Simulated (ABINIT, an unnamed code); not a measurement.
GaAs (F-43m), treated twice.

```
Ga As
1.0
     0.00000    2.82685    2.82685
     2.82685    0.00000    2.82685
     2.82685    2.82685    0.00000
Ga As
1 1
Cartesian
  0.0000 0.0000 0.0000
  1.4134 1.4134 1.4134
```

The cell and positions come from the Crystallography Open Database and are kept as given unless a step says otherwise.

The first (ABINIT, G0W0 on PBE, norm-conserving files, 6×6×6 mesh, 140 bands, screening to 176.9 eV, Godby-Needs plasmon pole) moved the gap on the mesh from 0.51 eV to 1.11 eV.

What gap does the second give (ABINIT, G0W0 on PBE, norm-conserving files, 6×6×6 mesh, 140 bands, screening to 176.9 eV, Hybertsen-Louie plasmon pole)?

1.08 eV, that is −0.03 eV from the first. These two treatments agree here; that need not hold for other pole counts or grids.

In the G0W0 run levels were corrected at 1 k point alone, so a gap called «on the mesh» is the least over those, and an edge elsewhere would be missed.

The 6×6×6 mesh is coarse for this cell, which bears on the long-range parts of exchange and screening.

Wall times in the study that this comes from, which may hold more runs than are used here (ABINIT, PBE, GaAs, 2 atoms, k-mesh 6×6×6, cutoff 45 Ha), all on 4 MPI ranks of Intel Xeon 6975P-C (Granite Rapids), shared host:

| run | bands | screening cutoff | frequencies | runs | wall time |
| --- | --- | --- | --- | --- | --- |
| SCF | – | – | – | 1 | 29 s |
| states at fixed density | 320 | – | – | 1 | 4.2 min |
| screening | 140 | 6.5 Ha | plasmon pole | 1 | 8.7 min |
| G0W0 self-energy | 140 | 6.5 Ha | plasmon pole | 2 | 17 to 18 s each |

Each time is that of one step. Some steps read the files of earlier runs, which need not all be listed here.

[Paths, hosts, dates, memory and timing lines, banners, echoed tables and standing remarks are left out of the program output.]

[Logs are printed without paths, hosts, clocks, repeated set-up lines and the standing remarks that a program may print on its own settings, such as how far it seeks lower states.]

[Runs of the session that timed out or met a known fault of the program may be left out.]

[Hosts, paths, dates, database ids (printed as entryN), source tags and the programs' standing remarks are cut or masked in the printed files.]

[G0W0 gaps are taken among the corrected bands and points alone; a level outside them can change the order at an edge.]

[Where the unnamed code stands beside ABINIT at settings called matched, ABINIT's density can come from a denser mesh and the files from another edition; pairs whose starting gaps differed by over 0.03 eV were left out, so agreement reads better than it is.]
